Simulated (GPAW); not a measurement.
# InAs: convergence and level of theory in optics

Settings are changed, step by step, from a base run on InAs. The cell comes from an older database entry, whose edges can differ from later determinations, mostly by under a per cent.

Method: DFT, PBE, plane-wave PAW (GPAW data sets), scalar-relativistic, RPA, optical limit, in GPAW 26.7.0.

The database entry behind the starting cell differs from later determinations by our own check (about 0.4 % short), so it need not match the best structure at ambient conditions.

## Step 1: The structure

It takes space group F-43m (No. 216, cubic). Conventional cell: a = 6.036 Å, b = 6.036 Å, c = 6.036 Å, α = 90.00°, β = 90.00°, γ = 90.00°. Nearest to In lie 4 As at 2.61 Å. As has 4 In at 2.61 Å nearest. Farther neighbours are not listed.

## Step 2: Ground state

First the ground state: is it a metal or has it a gap?

This step: DFT, PBE, plane-wave PAW (GPAW data sets), scalar-relativistic, ground state (GPAW 26.7.0).

Input file gs.py:

```python
from ase import Atoms
from ase.dft.bandgap import bandgap
from gpaw import GPAW, PW, FermiDirac

atoms = Atoms(['In', 'As'],
              cell=[[0.000000000000, 3.018000000000, 3.018000000000],
                    [3.018000000000, 0.000000000000, 3.018000000000],
                    [3.018000000000, 3.018000000000, 0.000000000000]],
              scaled_positions=[[0.000000000000, 0.000000000000, 0.000000000000],
                                [0.750000000000, 0.750000000000, 0.750000000000]],
              pbc=[True, True, True])
atoms.calc = GPAW(mode=PW(500), xc='PBE', kpts={'size': (7, 7, 7), 'gamma': True},
                  occupations=FermiDirac(0.05), maxiter=150, txt='gs.txt')
print('energy (eV)', atoms.get_potential_energy())
print('Fermi level (eV)', atoms.calc.get_fermi_level())
print('valence electrons', atoms.calc.get_number_of_electrons())
print('gap (eV)', bandgap(atoms.calc, output=None)[0])
print('direct gap (eV)', bandgap(atoms.calc, direct=True, output=None)[0])
atoms.calc.write('gs.gpw')
```

Launch:

```bash
$ OMP_NUM_THREADS=1 python gs.py
```

Numbers of over 12 decimals in the logs are rounded to 6 here.

The program printed:

```text
__  _  _
 | _ |_)|_||  |
 |__||  | ||/\| - 26.7.0

Versions:
  Python: 3.12.14
  ASE:    3.29.0
  Numpy:  2.5.5
  Scipy:  1.18.1
  Libxc:  7.0.0

Input parameters:
  mode=PW(ecut=500.0),
  kpts=MonkhorstPack(size=(7, 7, 7), gamma=True),
  maxiter=150,
  occupations=Occupations(name='fermi-dirac', width=0.05, fixmagmom=False),
  xc=XC(name='PBE')

Diagonalizing LCAO Hamiltonian
Converting LCAO to pw mode

[...]
| band index |      eig [eV] | occ [0-2] |
|          0 |        -9.406 |     2.000 |
|        ... |               |           |
|          2 |        -9.406 |     2.000 |
|          3 |        -9.277 |     2.000 |
[...]
|         11 |         8.797 |     0.000 |
|         12 |         8.797 |     0.000 |

No gap
No difference between direct/indirect transitions

--- standard output ---
energy (eV) -7.884379
Fermi level (eV) 4.946205
valence electrons 18.0
gap (eV) 0.0
direct gap (eV) 0.0
[key lines of the parts left out:]
Converged in 9 steps
Free energy:      -7.884720
dipole moment: (-17.116733, -17.116733, -17.116733)  # |e|*Ang
```

Wall time 6.8 s (1 thread of Arm Neoverse V2, shared host); peak memory 0.15 GiB.

Numbers from this step:

| Property | Result |
| --- | --- |
| energy | -7.884 eV |
| Fermi energy | 4.946 eV |
| electrons | 18 |

There are states at the Fermi level within the smearing, so the occupations stay smeared and the carriers get a Drude term.

## Step 3: Bands for the response

At the fixed density, many empty bands are solved on the mesh of the response, since the spectrum sums over them.

This step: DFT, PBE, plane-wave PAW (GPAW data sets), scalar-relativistic, bands at fixed density (GPAW 26.7.0).

Input file nscf.py:

```python
from ase.dft.bandgap import bandgap
from gpaw import GPAW, FermiDirac

calc = GPAW('gs.gpw').fixed_density(kpts={'size': (10, 10, 10), 'gamma': True}, nbands=43, convergence={'bands': 37},
                                    occupations=FermiDirac(0.05), txt='nscf.txt')
print('gap (eV)', bandgap(calc, output=None)[0])
print('direct gap (eV)', bandgap(calc, direct=True, output=None)[0])
print('top band over the Fermi level (eV)', min(calc.get_eigenvalues(kpt=k)[36] for k in range(len(calc.get_ibz_k_points()))) - calc.get_fermi_level())
calc.write('full.gpw', mode='all')
```

Launch:

```bash
$ OMP_NUM_THREADS=1 python nscf.py
```

The program printed:

```text
Diagonalizing LCAO Hamiltonian
Converting LCAO to pw mode
convergence criteria:
- Maximum integral of absolute [eigenst]ate change: 4e-08 eV^2 / valence electron
maximum number of iterations: 150

SCF iterations
|iter     |      energy | eigst |  dens |
|iter:   1||             | +3.63 |       |
|iter:   2||             | +2.15 |       |
|iter:   3||             | +1.21 |       |
[...]
|iter:  14||             | -6.77 |       |
|iter:  15||             | -7.24 |       |
|iter:  16||             | -7.68c|       |
SCF steps: 16
  __  _  _
 | _ |_)|_||  |
 |__||  | ||/\| - 26.7.0

Versions:
  Python: 3.12.14
  ASE:    3.29.0
  Numpy:  2.5.5
  Scipy:  1.18.1
  Libxc:  7.0.0

Input parameters:
  mode=PW(ecut=500.0),
  convergence={'bands': 37},
  gpts=array([24, 24, 24]),
  kpts=MonkhorstPack(size=(10, 10, 10), gamma=True),
  maxiter=150,
  nbands=43,
  occupations=Occupations(name='fermi-dirac', width=0.05, fixmagmom=False),
  parallel={},
  xc=XC(name='PBE')

--- standard output ---
gap (eV) 0.0
direct gap (eV) 0.0
top band over the Fermi level (eV) 30.175315
```

It took 67 s on 1 thread; peak memory 0.21 GiB.

## Step 4: Dielectric function, RPA

Transitions between filled and empty bands, summed over the zone, give the optical response, so mesh, band count and broadening shape it.

The induced potential is part of this response.

This step: DFT, PBE, plane-wave PAW (GPAW data sets), scalar-relativistic, RPA, optical limit (GPAW 26.7.0).

Input file df.py:

```python
from gpaw.response.df import DielectricFunction

df = DielectricFunction('full.gpw', frequencies={'type': 'nonlinear', 'domega0': 0.03, 'omega2': 8},
                        ecut=60,
                        eta=0.1,
                        nbands=37,
                        rate=0.1,
                        txt='df.txt')
for direction in ['x']:
    df.get_dielectric_function(xc='RPA', direction=direction, filename=f'df_{direction}.csv')
```

Launch:

```bash
$ OMP_NUM_THREADS=1 python df.py
```

The program printed:

```text
Using integrator: PointIntegrator
NonLinearFrequencyDescriptor(from 0.000 to 49.462 eV, 464 points)
Nonperiodic BCs:  [False False False]
Using integrator: PointIntegrator
NonLinearFrequencyDescriptor(from 0.000 to 49.462 eV, 464 points)
Nonperiodic BCs:  [False False False]
Using integrator: PointIntegrator

Calculating chi0 body with:
    Ground state adapter containing:
    Number of spins: 1
    Number of kpoints: 1000
    Number of irreducible kpoints: 47
    Number of completely occupied states: 6
    Number of partially occupied states: 10

[...]
Integral kind: spectral function wings

Calculating drude chi0 with:
    Number of frequency points:464
    Plasma frequency decay rate: 0.1 eV

    Ground state adapter containing:
    Number of spins: 1
    Number of kpoints: 1000
    Number of irreducible kpoints: 47
    Number of completely occupied states: 6
    Number of partially occupied states: 10

Symmetries of q_c:
    Direct symmetries (Uq -> q): 24
    Indirect symmetries (TUq -> q): 24
In total 48 allowed symmetries.

47 groups of equivalent kpoints. 95.3% reduction.

Integral kind: intraband
Plasma frequency:
[[0.33-0.j 0.  -0.j 0.  -0.j]
 [0.  -0.j 0.33-0.j 0.  +0.j]
 [0.  -0.j 0.  +0.j 0.33-0.j]]
```

Wall time 10 s (1 thread); peak memory 0.3 GiB.

Read-outs, printed or worked out from the files:

| Quantity | Value |
| --- | --- |
| centre of weight of the strongest loss peak in the window | 14.02 eV |

The Im ε, E ∥ x has structure finer than the step of the table below, so its rows give means over 0.5 eV, whole bins alone (the curve runs from 0.305 to 21.9 eV). Peaks (eV: height): 1.11: 10.3, 1.95: 15.3, 2.94: 11.2, 4.02: 21.1, 4.89: 14.8, 5.61: 8.41.

Sum at mesh points, not converged in k. Im ε, E ∥ x against photon energy; means over each step:

```
photon energy (eV)  Im ε, E ∥ x
               1.0         5.34
               1.5         5.83
               2.0         11.3
               2.5         9.09
               3.0         9.01
               3.5         8.40
               4.0         17.4
               4.5         9.86
               5.0         11.2
               5.5         7.01
               6.0         5.26
               6.5         5.06
               7.0         3.58
               7.5         2.79
               8.0         2.24
               8.5         1.98
               9.0         1.58
               9.5         1.35
              10.0         1.07
              10.5        0.958
              11.0        0.732
              11.5        0.616
              12.0        0.472
              12.5        0.436
              13.0        0.416
              13.5        0.443
              14.0        0.395
              14.5        0.332
              15.0        0.339
              15.5        0.305
              16.0        0.332
              16.5        0.324
              17.0        0.327
              17.5        0.348
              18.0        0.324
              18.5        0.301
              19.0        0.286
              19.5        0.318
              20.0        0.327
              20.5        0.269
              21.0        0.252
              21.5        0.230
```

## Step 5: ALDA kernel

ALDA on top of RPA lets exchange and correlation respond too.

This step: DFT, PBE, plane-wave PAW (GPAW data sets), scalar-relativistic, linear-response TDDFT with the ALDA kernel, optical limit (GPAW 26.7.0).

df.py: that of step 4 with these lines changed.

```diff
@@ -9,2 +9,2 @@
 for direction in ['x']:
-    df.get_dielectric_function(xc='RPA', direction=direction, filename=f'df_{direction}.csv')
+    df.get_dielectric_function(xc='ALDA', direction=direction, filename=f'df_{direction}.csv')
```

Launch:

```bash
$ OMP_NUM_THREADS=1 python df.py
```

The program printed:

```text
Using integrator: PointIntegrator
NonLinearFrequencyDescriptor(from 0.000 to 49.462 eV, 464 points)
Nonperiodic BCs:  [False False False]
Using integrator: PointIntegrator
NonLinearFrequencyDescriptor(from 0.000 to 49.462 eV, 464 points)
Nonperiodic BCs:  [False False False]
Using integrator: PointIntegrator

Calculating chi0 body with:
    Ground state adapter containing:
    Number of spins: 1
    Number of kpoints: 1000
    Number of irreducible kpoints: 47
    Number of completely occupied states: 6
    Number of partially occupied states: 10

[...]
Integral kind: spectral function wings

Calculating drude chi0 with:
    Number of frequency points:464
    Plasma frequency decay rate: 0.1 eV

    Ground state adapter containing:
    Number of spins: 1
    Number of kpoints: 1000
    Number of irreducible kpoints: 47
    Number of completely occupied states: 6
    Number of partially occupied states: 10

Symmetries of q_c:
    Direct symmetries (Uq -> q): 24
    Indirect symmetries (TUq -> q): 24
In total 48 allowed symmetries.

47 groups of equivalent kpoints. 95.3% reduction.

Integral kind: intraband
Plasma frequency:
[[0.33-0.j 0.  -0.j 0.  -0.j]
 [0.  -0.j 0.33-0.j 0.  +0.j]
 [0.  -0.j 0.  +0.j 0.33-0.j]]
```

Wall time 12 s (1 thread); peak memory 0.7 GiB.

Read-outs, printed or worked out from the files:

| Quantity | Value |
| --- | --- |
| centre of weight of the strongest loss peak in the window | 14.11 eV |

The Im ε has structure finer than the step of the table below, so its rows give means over 0.5 eV, whole bins alone (the curve runs from 0.305 to 21.9 eV). Peaks (eV: height): base run 1.11: 10.3, 1.95: 15.3, 2.94: 11.2, 4.02: 21.1, 4.89: 14.8, 5.61: 8.41; ALDA kernel 1.11: 10.7, 1.95: 16.2, 2.90: 12.2, 4.02: 22.1, 4.89: 14.6, 5.61: 8.51.

The runs together. The Im ε by photon energy; means over each step:

```
photon energy (eV)  base run  ALDA kernel
               1.0      5.34         5.58
               1.5      5.83         6.28
               2.0      11.3         12.0
               2.5      9.09         9.92
               3.0      9.01         9.81
               3.5      8.40         9.59
               4.0      17.4         18.5
               4.5      9.86         10.6
               5.0      11.2         10.9
               5.5      7.01         7.06
               6.0      5.26         5.26
               6.5      5.06         5.02
               7.0      3.58         3.42
               7.5      2.79         2.70
               8.0      2.24         2.16
               8.5      1.98         1.94
               9.0      1.58         1.54
               9.5      1.35         1.31
              10.0      1.07         1.08
              10.5     0.958        0.915
              11.0     0.732        0.687
              11.5     0.616        0.595
              12.0     0.472        0.448
              12.5     0.436        0.435
              13.0     0.416        0.421
              13.5     0.443        0.445
              14.0     0.395        0.387
              14.5     0.332        0.327
              15.0     0.339        0.333
              15.5     0.305        0.290
              16.0     0.332        0.328
              16.5     0.324        0.321
              17.0     0.327        0.330
              17.5     0.348        0.337
              18.0     0.324        0.306
              18.5     0.301        0.305
              19.0     0.286        0.299
              19.5     0.318        0.339
              20.0     0.327        0.332
              20.5     0.269        0.263
              21.0     0.252        0.244
              21.5     0.230        0.223
```

The centre of weight of the strongest loss peak goes from 14.0 to 14.1 eV, at about the same cost with the bands' step included (this step alone took 12 s, against 10 s).

## Step 6: Results

* centre of weight of the strongest loss peak in the window, first axis: 14.0 eV

The centre of weight of the loss peak changes by under 1 % in “ALDA kernel”. The carriers' damping of 0.1 eV is typed, not computed; it shapes the response at the lowest energies. Spin-orbit coupling is left out although heavy atoms are present. GPAW's carrier term has the form −ωp²/(ω + i·rate)², which damps like twice the rate and fails at low energy, so the curves leave the lowest energies out. In the base run the sum runs over mesh points 0.18 Å⁻¹ apart with no interpolation, so peaks are partly noise of the mesh, and the Drude plasma energy, a sum over the Fermi surface, isn't converged.

[Machine, clock and banner lines and Python warnings are left out of the logs.]

[Logs are printed without paths, hosts, clocks, repeated set-up lines and the standing remarks that a program may print on its own settings, such as how far it seeks lower states.]

[Hosts, paths, dates, database ids (printed as entryN), source tags and the programs' standing remarks are cut or masked in the printed files.]
